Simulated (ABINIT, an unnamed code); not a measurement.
# Do two plane-wave codes agree on BeSe (F-43m)?, part 2 of 2

Wanted: a cross-check of GW on BeSe (F-43m) between programs and kinds of potentials.

ABINIT 10.8.3.22 (patched build) and the unnamed code; PBE and many-body steps on it, plane waves. Known limits of the many-body steps: not at the basis limit; exchange with frozen shells missing; no spin-orbit coupling; coarse k mesh.

So far. Step 3 (Screening, 4×4×4 mesh, 40 bands, screening to 114.3 eV): Local fields lower ε∞ by 12 %. On a Γ-centred mesh this coarse the value itself is usually too large, while a short band sum pulls it down. Step 4 (ABINIT, norm-conserving, Godby-Needs plasmon pole): The gap on the mesh goes from 2.54 eV to 4.21 eV, a correction of +1.68 eV.

The database entry behind the starting cell differs from later determinations by our own check (about 1.3 % short), so it need not match the best structure at ambient conditions.

### 6. ABINIT, norm-conserving, contour deformation

This step: G0W0 on PBE, plane waves, norm-conserving pseudopotentials.

run.abi reads:

```
acell 3*1.0 Angstrom
rprim 
  -0.000000000000 2.535000000000 2.535000000000
  2.535000000000 0.000000000000 2.535000000000
  2.535000000000 2.535000000000 -0.000000000000
ntypat 2
znucl 4 34
natom 2
typat 1 2
xred 
  0.000000000000 0.000000000000 0.000000000000
  0.250000000000 0.250000000000 0.250000000000
pp_dirpath "pseudos"
pseudos "Be.upf, Se.upf"
ecut 39
ngkpt 4 4 4
nshiftk 1
shiftk 0 0 0
kptopt 1
chksymbreak 0
istwfk *1
occopt 1
irdwfk 1
optdriver 4
nband 40
gwcalctyp 2
ecutsigx 39
symsigma 1
nkptgw 2
kptgw 
  0.0000000000 0.0000000000 0.0000000000
  0.5000000000 0.5000000000 0.0000000000
bdgw 
  8 14
  9 12
ecuteps 4.2
irdscr 1
indata_prefix "in"
outdata_prefix "out"
tmpdata_prefix "tmp"
```

Run with:

```sh
abinit run.abi > log
```

Numbers of over 12 decimals in the logs are rounded to 6 here.

Output:

```text
.Version 10.8.3.22 of ABINIT. v10.8.2 released Aug 2026.

 Symmetries : space group F-4 3 m (#216); Bravais cF (face-center cubic)
[... echo of the input left out ...]
== DATASET  1 ==================================================================
-   mpi_nproc: 1, omp_nthreads: -1 (-1 if OMP is not activated)

--- !DatasetInfo
iteration_state: {dtset: 1, }
dimensions: {natom: 2, nkpt: 8, mband: 40, nsppol: 1, nspinor: 1, nspden: 1, mpw: 2637, }
cutoff_energies: {ecut:  39.0, pawecutdg:  -1.0, }
electrons: {nelect:   2.00000000E+01, charge:   0.00000000E+00, occopt:   1.00000000E+00, tsmear:   1.00000000E-02, }

 SIGMA: Calculation of the GW corrections

 Based on a program developped by R.W. Godby, V. Olevano, G. Onida, and L. Reining.
 Incorporated in ABINIT by V. Olevano, G.-M. Rignanese, and M. Torrent.
.Using double precision arithmetic ; gwpc =  8

[... cell and pseudopotentials left out ...]
--------------------------------------------------------------------------------

 ==== K-mesh for the wavefunctions ====
 Number of points in the irreducible wedge :     8
[... list of points left out ...]
 Together with 24 symmetry operations and time-reversal symmetry
 yields    64 points in the full Brillouin Zone.

 ==== Q-mesh for screening function ====
 Number of points in the irreducible wedge :     8
[... list of points left out ...]
 Together with 24 symmetry operations and time-reversal symmetry
 yields    64 points in the full Brillouin Zone.

 vcoul_init : cutoff-mode = AUXILIARY_FUNCTION
 q-points for optical limit:   1
     1)      0.000010    0.000020    0.000030
 setmesh: FFT mesh size selected  =    40x   40x   40
          total number of points  =        64000

 Number of electrons calculated from density =   20.0000; Expected =   20.0000
[...]
number of omega for Sigma on real axis              0
 max omega for Sigma on real axis  [eV]           0.00
 zcut for avoiding poles [eV]                     0.10

 EPSILON^-1 parameters (SCR file):
 dimension of the eps^-1 matrix on file             89
 dimension of the eps^-1 matrix used                89
 number of plane-waves for wavefunctions          2637
 number of bands                                    40
 number of q-points in IBZ                           8
 number of frequencies                              24
 number of real frequencies                         16
 number of imag frequencies                          8

 matrix elements of self-energy operator (all in [eV])

 Perturbative Calculation

--- !SelfEnergy_ee
iteration_state: {dtset: 1, }
kpoint     : [   0.000,    0.000,    0.000, ]
spin       : 1
KS_gap     :    4.698
QP_gap     :    6.397
Delta_QP_KS:    1.699
data: !SigmaeeData |
     Band     E0 <VxcDFT>   SigX SigC(E0)      Z dSigC/dE  Sig(E)    E-E0       E
        8   4.095 -14.348 -18.023   2.211   0.802  -0.247 -15.522  -1.174   2.921
        8   0.000   0.000   0.000   0.000   0.000   0.000   0.000   0.000   0.000
        9   4.095 -14.348 -18.023   2.211   0.802  -0.247 -15.522  -1.174   2.921
[...]
--- !SelfEnergy_ee
iteration_state: {dtset: 1, }
kpoint     : [   0.500,    0.500,    0.000, ]
spin       : 1
KS_gap     :    5.347
QP_gap     :    7.017
Delta_QP_KS:    1.671
data: !SigmaeeData |
     Band     E0 <VxcDFT>   SigX SigC(E0)      Z dSigC/dE  Sig(E)    E-E0       E
[...]
12   8.295 -10.266  -5.601  -3.699   0.812  -0.232  -9.482   0.784   9.079
       12   0.000   0.000   0.000  -0.000   0.000   0.000  -0.000  -0.000  -0.000

== END DATASET(S) ==============================================================
================================================================================

 -outvars: echo values of variables after computation  --------
           etotal      0.0000000000E+00
            nband          40
             nkpt           8
          spgroup         216
 [... the other variables as echoed above ...]

 Calculation completed.
```

Numbers from this step:

```
G0W0 gap on the points computed              : 4.214 eV
starting gap on the mesh                     : 2.536 eV
k of the valence top                         : 0, 0, 0
k of the conduction bottom                   : 0.5, 0.5, 0
Z at the valence top                         : 0.802
Z at the conduction bottom                   : 0.819
least direct G0W0 gap on the computed points : 6.397 eV
```

Against G0W0 in ABINIT (4×4×4 mesh, 40 bands, screening to 114.3 eV, Godby-Needs plasmon pole), the gap moves by +0.002 eV.

### 7. The unnamed code, norm-conserving, Godby-Needs plasmon pole

This step: unnamed code; G0W0 on PBE, plane waves, norm-conserving pseudopotentials.

G0W0 replaces the xc potential by the self-energy, built once from these orbitals. Only a window of levels is corrected, while the sums run over the empty bands that the input names.

input.yaml reads:

```yaml
crystal:
  lattice:
    - [0.0, 2.535, 2.535]
    - [2.535, 0.0, 2.535]
    - [2.535, 2.535, 0.0]
  atoms:
    - { symbol: Be, position: [0.0, 0.0, 0.0] }
    - { symbol: Se, position: [0.25, 0.25, 0.25] }
kpoints:
  mp_grid: { grid: [4, 4, 4] }
hamiltonian:
  xc: pbe
  pseudopotentials: { kind: nc, accuracy: standard }
scf:
  occupations: { method: fixed }
gw:
  n_empty_bands: 30
  ecut_chi: 114.29
  qp_bands: [v2, c2]
  qp_kpoints: [[0.0, 0.0, 0.0], [0.5, 0.5, 0.0]]
  screening: { model: godby_needs }
  pair_densities: pseudo
  plasmon_pole_fit_frequency: 29.0931
basis:
  ecutwfc: 1061.24
```

Run with:

```sh
dft run input.yaml --threads 1 --pin off --max-ram 1382MiB --backend cpu --events-out ev --progress --plain --runs-dir out
```

Output:

```text
Warning: basis.ecutwfc = 1061.24 eV is below the records' recommended 1197.300995 eV, and the density's cutoff is lower with it unless basis.ecutrho_ratio is high enough to keep the records' density cutoff: compare with a run at a higher cutoff
Engine: dft, aarch64-unknown-linux-gnu
Pseudopotentials: kind: nc
Pseudopotential: Be, nc, valence charge 4, recommended cutoff 1197.300995 eV (normal), Be.nc.paw (PseudoDojo's, or run here from an input of PseudoDojo's; its table is named by hamiltonian.pseudopotentials.accuracy)
Pseudopotential: Se, nc, valence charge 16, recommended cutoff 1170.089609 eV (normal), Se.nc.paw (PseudoDojo's, or run here from an input of PseudoDojo's; its table is named by hamiltonian.pseudopotentials.accuracy)
Functional definition: PBE
  parameter kappa = 0.804
  parameter beta = 0.066725
  exchange = pbe_x(kappa = kappa, mu = beta*pi^2/3)
  correlation = pbe_c(beta = beta)
Crystal: 2 atoms, lattice volume = 32.581 Å³
Basis set: ecut = 1061.24 eV, 2637 PW (Γ)
Bands: 14, of which v1, the nominal top of the filled ones, is band 10 counted from 1 (9 counted from 0)
Symmetry: 24 space group operations
Space group: F-43m (ITA 216), of the structure as read, at distance tolerance 3.2e-5 Å
k-points: 8 of 64 (time reversal used)
Non-local potential: Be, projectors of the file, l = 0: 2, l = 1: 2
Non-local potential: Se, projectors of the file, l = 0: 2, l = 1: 2, l = 2: 2
Initial density: superposition of atomic densities (chi_scale 0.1, normalization cell, long waves kept (reshape's long-wave potential 0.00 eV rms))
Initial wavefunctions: pseudopotential atomic-orbital guess
Functional: x = pbe(κ = 0.804, μ = 0.219515), c = pbe(β = 0.066725)
SCF iter   1: F=—  HF=-3680.491389 eV  |F-HF|=—  |Δ(HF+E_count)|=         —  Δρ=4.77e-2  dr2=8.25e-1  ethr=3.10e-3  ⟨swp⟩=5.0  Hψ=596  notcnv=0  defer=11
preconditioner: auto → none  [insulator: Δε(μ)=2.452 eV  Ē_g=12.184 eV  n_scr=14 (ndim 8)  ℏωp=18.4 eV  f_vac=0.000  ε∞_Penn≈3.3]
SCF iter   2: F=—  HF=-3680.235833 eV  |F-HF|=—  |Δ(HF+E_count)|=   2.56e-1  Δρ=1.81e-2  dr2=8.98e-2  ethr=3.10e-3  ⟨swp⟩=2.9  Hψ=215  notcnv=0  defer=11
SCF iter   3: F=—  HF=-3680.223378 eV  |F-HF|=—  |Δ(HF+E_count)|=   1.25e-2  Δρ=5.10e-3  dr2=4.14e-3  ethr=4.49e-4  ⟨swp⟩=2.8  Hψ=170  notcnv=0  defer=12
SCF iter   4: F=—  HF=-3680.224182 eV  |F-HF|=—  |Δ(HF+E_count)|=   8.04e-4  Δρ=1.36e-3  dr2=2.19e-4  ethr=2.07e-5  ⟨swp⟩=2.9  Hψ=170  notcnv=0  defer=15
SCF iter   5: F=—  HF=-3680.224323 eV  |F-HF|=—  |Δ(HF+E_count)|=   1.41e-4  Δρ=9.00e-5  dr2=7.30e-7  ethr=1.09e-6  ⟨swp⟩=2.0  Hψ=161  notcnv=0  defer=12
SCF iter   6: F=-3680.224325 eV  HF=-3680.224325 eV  |F-HF|=6.68e-9  |Δ(HF+E_count)|=   1.38e-6  Δρ=1.70e-5  dr2=2.78e-8  ethr=5.00e-10  ⟨swp⟩=5.9  Hψ=577  notcnv=0
SCF 1 converged in 6 iterations: F = -3680.224325 eV  dr2 = 2.78e-8
NSCF: frozen V_eff on 8 k-points
G₀W₀ screening: q 1/8
[... further progress lines ...]
NSCF: frozen V_eff on 1 k-points
SCF converged after 6 iterations
Free energy (F): -3680.224325 eV
Harris-Foulkes:  -3680.224325 eV  (|F-HF|=6.68e-9)
Internal energy: -3680.224325 eV  (E = F + TS)
E sigma→0 (E₀):  -3680.224325 eV
Fermi energy:    8.157285 eV
--- Per-component energies (eV) ---
  E_band       = -547.575585
  E_kinetic    = 2369.998413
  E_local      = -2762.418140  (includes V_loc(G=0)·N_el)
  E_nonlocal   = -1684.219159
  E_hartree    = 1039.386368
  E_xc         = -726.242256
  E_vxc        = -549.707850  (∫ρ·V_xc dr)
  E_ewald      = -1916.729551
  E_smearing   = -0.000000  (= −TS)
  E_closure    = 0.000000  (closes the sum)
  Σ components = -3680.224325   (vs F -3680.224325, Δ=0.00e0)
--- Band table (eV; the first three rows and the last of 8) ---
  k-point 0: bands = [... 6 lower, -5.9307, 8.1573, 8.1573, 8.1573, 12.8520, 13.1660, 13.1660, 13.1660]
  k-point 1: bands = [... 6 lower, -5.3192, 4.6019, 7.4893, 7.4893, 12.7849, 14.1044, 14.1044, 16.8024]
  k-point 2: bands = [... 6 lower, -4.4744, 2.1639, 7.0145, 7.0145, 12.6546, 14.1379, 14.1379, 18.2929]
  k-point 7: bands = [... 6 lower, -3.9334, 3.5703, 4.1159, 4.6483, 14.3458, 15.4446, 15.5467, 16.4463]
--- G₀W₀: ω_p = 29.0931 eV, 64 q-points, 30 empty bands' worth ---
  eigenvalues of the whole cell's RPA ε∞ on this k-mesh (on a slab, of 1 + 4πα/V) = 6.9216, 6.9216, 6.9216; static W/v taken at q = 0 is 0.144475
  GN-PPA: 206644/529605 pairs with Re ω̃² < 0 across q-mesh
  bands read: the sum over 40 bands ends inside a degenerate multiplet in 3 slots, whose members it reads at an even weight; the widest, k=0: bands 40 to 41 (counted from 1) at 1/2 each
    ik  band        ε_KS         Σx   Σc(E_QP)       V_xc       Z   E_QP_lin       E_QP  E_QP is
     0     9      8.1573   -18.1379     2.5498   -14.3409  0.8102     6.9013     6.9100  root
     0    10      8.1573   -18.1379     2.5498   -14.3409  0.8102     6.9013     6.9100  root
     0    11     12.8520    -7.7684    -4.1589   -12.3978  0.8184    13.3240    13.3226  root
     0    12     13.1660    -5.7921    -4.2072   -10.9264  0.8135    14.0987    14.0932  root
     6     9      5.3415   -17.1716     3.0919   -12.8087  0.7958     4.0584     4.0705  root
     6    10      5.3415   -17.1716     3.0919   -12.8087  0.7958     4.0584     4.0705  root
     6    11     10.6805    -5.2713    -3.7359    -9.4435  0.8273    11.1178    11.1167  root
     6    12     12.3439    -5.6118    -3.9407   -10.2683  0.8212    13.0628    13.0597  root
```

Wall time 8.3 s (1 thread); peak memory 0.27 GiB.

This step gave:

```yaml
g0w0_gap_on_the_points_computed: 4.207 eV
starting_gap_on_the_mesh: 2.523 eV
z_at_the_valence_top: 0.8102
z_at_the_conduction_bottom: 0.8273
k_of_the_valence_top: 0, 0, 0
k_of_the_conduction_bottom: 0, -0.5, -0.5
gap_by_the_linearised_equation: 4.216 eV
```

Against G0W0 in ABINIT (4×4×4 mesh, 40 bands, screening to 114.3 eV, Godby-Needs plasmon pole), the gap moves by −0.005 eV.

### 8. The unnamed code, PAW, contour deformation

This step: G0W0 on PBE, plane waves, PAW.

input.yaml, the sections that differ from step 7:

```yaml
hamiltonian:
  xc: pbe
gw:
  n_empty_bands: 30
  ecut_chi: 114.29
  qp_bands: [v2, c2]
  qp_kpoints: [[0.0, 0.0, 0.0], [0.5, 0.5, 0.0]]
  screening: { model: contour_deformation }
# crystal, kpoints, scf: as in step 7
# basis: removed
```

Output:

```text
[...]
Crystal: 2 atoms, lattice volume = 32.581 Å³
Basis set: ecut = 420 eV, 609 PW (Γ)
Bands: 13, of which v1, the nominal top of the filled ones, is band 9 counted from 1 (8 counted from 0)
Symmetry: 24 space group operations
[...]
k-points: 8 of 64 (time reversal used)
[...]
SCF iter   1: F=—  HF=-5563.335159 eV  |F-HF|=—  |Δ(HF+E_count)|=         —  Δρ=1.16e-3  dr2=5.85e-4  ethr=1.77e-3  ⟨swp⟩=5.1  Hψ=553  notcnv=0  defer=10
[...]
SCF iter   6: F=-5563.335027 eV  HF=-5563.335027 eV  |F-HF|=1.11e-9  |Δ(HF+E_count)|=   4.39e-9  Δρ=1.88e-6  dr2=1.37e-9  ethr=1.99e-10  ⟨swp⟩=3.4  Hψ=487  notcnv=0
SCF 1 converged in 6 iterations: F = -5563.335027 eV  dr2 = 1.37e-9
[...]
NSCF: frozen V_eff on 8 k-points
G₀W₀ screening: q 1/8
[... further progress lines ...]
[...]
SCF converged after 6 iterations
Free energy (F): -5563.335027 eV
[...]
Internal energy: -5563.335027 eV  (E = F + TS)
E sigma→0 (E₀):  -5563.335027 eV
Fermi energy:    7.581520 eV
[...]
--- Band table (eV; the first three rows and the last of 8) ---
  k-point 0: bands = [... 5 lower, -6.5083, 7.5815, 7.5815, 7.5815, 12.2731, 12.5799, 12.5799, 12.5799]
  k-point 1: bands = [... 5 lower, -5.8962, 4.0241, 6.9126, 6.9126, 12.1999, 13.5185, 13.5185, 16.2194]
  k-point 2: bands = [... 5 lower, -5.0502, 1.5848, 6.4372, 6.4372, 12.0673, 13.5549, 13.5549, 17.7019]
  k-point 7: bands = [... 5 lower, -4.5082, 2.9887, 3.5383, 4.0716, 13.7704, 14.8559, 14.9598, 15.8520]
--- G₀W₀: contour deformation, 6 samples at zero and on the imaginary axis and 1 off it, 64 q-points, 30 empty bands' worth ---
[...]
0     8      7.5815   -18.2550     2.1088   -15.7064  0.8006     7.1403     7.1418  root
     0     9      7.5815   -18.2550     2.1088   -15.7064  0.8006     7.1403     7.1418  root
     0    10     12.2731    -8.3472    -4.2592   -13.4822  0.8064    13.1564    13.1488  root
     0    11     12.5799    -6.2472    -4.1559   -11.2401  0.8006    13.4237    13.4169  root
     6     8      4.7639   -17.2398     2.8187   -13.7250  0.7791     4.0621     4.0678  root
     6     9      4.7639   -17.2398     2.8187   -13.7250  0.7791     4.0621     4.0678  root
     6    10     10.1039    -5.6684    -3.6850    -9.8011  0.8181    10.5532    10.5517  root
     6    11     11.7553    -6.4262    -3.8515   -10.8300  0.8104    12.3100    12.3075  root
```

It took 3.4 s on 1 thread; peak memory 0.26 GiB.

Numbers from this step:

| Property | Result |
| --- | --- |
| G0W0 gap on the points computed | 3.410 eV |
| starting gap on the mesh | 2.522 eV |
| Z at the valence top | 0.8006 |
| Z at the conduction bottom | 0.8181 |
| k of the valence top | 0, 0, 0 |
| k of the conduction bottom | 0, -0.5, -0.5 |
| gap by the linearised equation | 3.413 eV |

Against G0W0 in ABINIT (4×4×4 mesh, 40 bands, screening to 114.3 eV, contour deformation), the gap moves by −0.804 eV.

### 9. The unnamed code, norm-conserving, contour deformation

This step: G0W0 on PBE, plane waves, norm-conserving pseudopotentials.

Changes to input.yaml since step 8:

```diff
@@ -12,2 +12,3 @@
   xc: pbe
+  pseudopotentials: { kind: nc, accuracy: standard }
 scf:
@@ -20 +21,4 @@
   screening: { model: contour_deformation }
+  pair_densities: pseudo
+basis:
+  ecutwfc: 1061.24
```

Output:

```text
[...]
Crystal: 2 atoms, lattice volume = 32.581 Å³
Basis set: ecut = 1061.24 eV, 2637 PW (Γ)
Bands: 14, of which v1, the nominal top of the filled ones, is band 10 counted from 1 (9 counted from 0)
Symmetry: 24 space group operations
[...]
k-points: 8 of 64 (time reversal used)
[...]
0    11     12.8520    -7.7684    -4.1478   -12.3978  0.8077    13.3359    13.3337  root
     0    12     13.1660    -5.7921    -4.1984   -10.9264  0.8023    14.1106    14.1020  root
     6     9      5.3415   -17.1716     3.1526   -12.8087  0.7804     4.1134     4.1313  root
     6    10      5.3415   -17.1716     3.1526   -12.8087  0.7804     4.1134     4.1313  root
     6    11     10.6805    -5.2713    -3.7107    -9.4435  0.8193    11.1436    11.1420  root
     6    12     12.3439    -5.6118    -3.9233   -10.2683  0.8123    13.0817    13.0771  root
[key lines of the parts left out:]
SCF converged after 6 iterations
Free energy (F): -3680.224325 eV
Fermi energy:    8.157285 eV
```

Run time: 8.2 s. Hardware: 1 thread; peak memory 0.26 GiB.

Numbers from this step:

- G0W0 gap on the points computed: 4.208 eV
- starting gap on the mesh: 2.523 eV
- k of the valence top: 0, 0, 0
- k of the conduction bottom: 0, -0.5, -0.5
- gap by the linearised equation: 4.222 eV

Against G0W0 in ABINIT (4×4×4 mesh, 40 bands, screening to 114.3 eV, contour deformation), the gap moves by −0.006 eV.

### 10. Side by side

Times are wall times on the hardware named with each run, good to a factor of about two.

```
                                              run   mesh  bands  screening cutoff (eV)  DFT gap (eV)  gap on the mesh (eV)  direct (eV)  ε∞ used   time
ABINIT, norm-conserving, Godby-Needs plasmon pole  4×4×4     40                  114.3         2.536                 4.212        6.422     6.90      -
     ABINIT, norm-conserving, contour deformation  4×4×4     40                  114.3         2.536                 4.214        6.397     6.98      -
unnamed code, norm-conserving, Godby-Needs plasmon pole  4×4×4     40                 114.29         2.523                 4.207            -     6.92  8.3 s
                unnamed, PAW, contour deformation  4×4×4     39                 114.29         2.522                 3.410            -     6.96  3.4 s
    unnamed, norm-conserving, contour deformation  4×4×4     40                 114.29         2.523                 4.208            -     6.92  8.2 s
```

### 11. Outcome

| Quantity | Value |
| --- | --- |
| ABINIT, norm-conserving, Godby-Needs plasmon pole | 4.212 eV |
| ABINIT, norm-conserving, contour deformation | 4.214 eV |
| unnamed code, norm-conserving, Godby-Needs plasmon pole | 4.207 eV |
| unnamed code, PAW, contour deformation | 3.410 eV |
| unnamed code, norm-conserving, contour deformation | 4.208 eV |
| known limits | not at the basis limit; exchange with frozen shells missing; no spin-orbit coupling; coarse k mesh |

What this shows: unnamed code, norm-conserving, Godby-Needs plasmon pole lies −0.005 eV from ABINIT, norm-conserving, Godby-Needs plasmon pole; the starts differ by −0.013 eV and the shifts by +0.008 eV. The unnamed code solves the quasiparticle equation for its root while ABINIT linearises it; linearised, the unnamed code gives 4.217 eV, +0.005 eV from ABINIT. The unnamed code, PAW, contour deformation lies −0.804 eV from ABINIT, norm-conserving, contour deformation; the starts differ by −0.014 eV and the shifts by −0.790 eV. The unnamed code, norm-conserving, contour deformation lies −0.006 eV from ABINIT, norm-conserving, contour deformation; the starts differ by −0.013 eV and the shifts by +0.007 eV. The unnamed code solves the quasiparticle equation for its root while ABINIT linearises it; linearised, the unnamed code gives 4.222 eV, +0.008 eV from ABINIT. Rows with PAW differ in potentials and in the treatment of core-valence exchange; only pairs with norm-conserving files and the same frequency model test the programs themselves. The unnamed code builds its density on the GW mesh itself and its time holds the whole chain; ABINIT read a density from a denser mesh. Bands and cutoff are finite, so the gap is not at the basis limit. The miss can reach some tenths of an eV and take either sign; the mesh is an error of its own. In the G0W0 runs levels were corrected at 2 k points alone, so a gap called «on the mesh» is the least over those, and an edge elsewhere would be missed. The 4×4×4 mesh is coarse for this cell (its supercell is 14 Å along the shortest edge). The RPA ε∞ on it, from the PBE start, is 6.92; such meshes misread the long-range screening, most where the gap is narrow. The norm-conserving file of at least one element keeps a d shell over frozen s and p shells of the same row. Exchange with those shells is missing from the self-energy, an error of 0.3 to 0.9 eV in cases checked, whose sign depends on which edge lies on those atoms. The many-body steps are scalar-relativistic: spin-orbit coupling is not in them.

[Paths, hosts, dates, memory and timing lines, banners, echoed tables and standing remarks are left out of the program output.]

[Logs are printed without paths, hosts, clocks, repeated set-up lines and the standing remarks that a program may print on its own settings, such as how far it seeks lower states.]

[Runs of the session that timed out or met a known fault of the program may be left out.]

[Hosts, paths, dates, database ids (printed as entryN), source tags and the programs' standing remarks are cut or masked in the printed files.]

[G0W0 gaps are taken among the corrected bands and points alone; a level outside them can change the order at an edge.]

[Where the unnamed code stands beside ABINIT at settings called matched, ABINIT's density can come from a denser mesh and the files from another edition; pairs whose starting gaps differed by over 0.03 eV were left out, so agreement reads better than it is.]
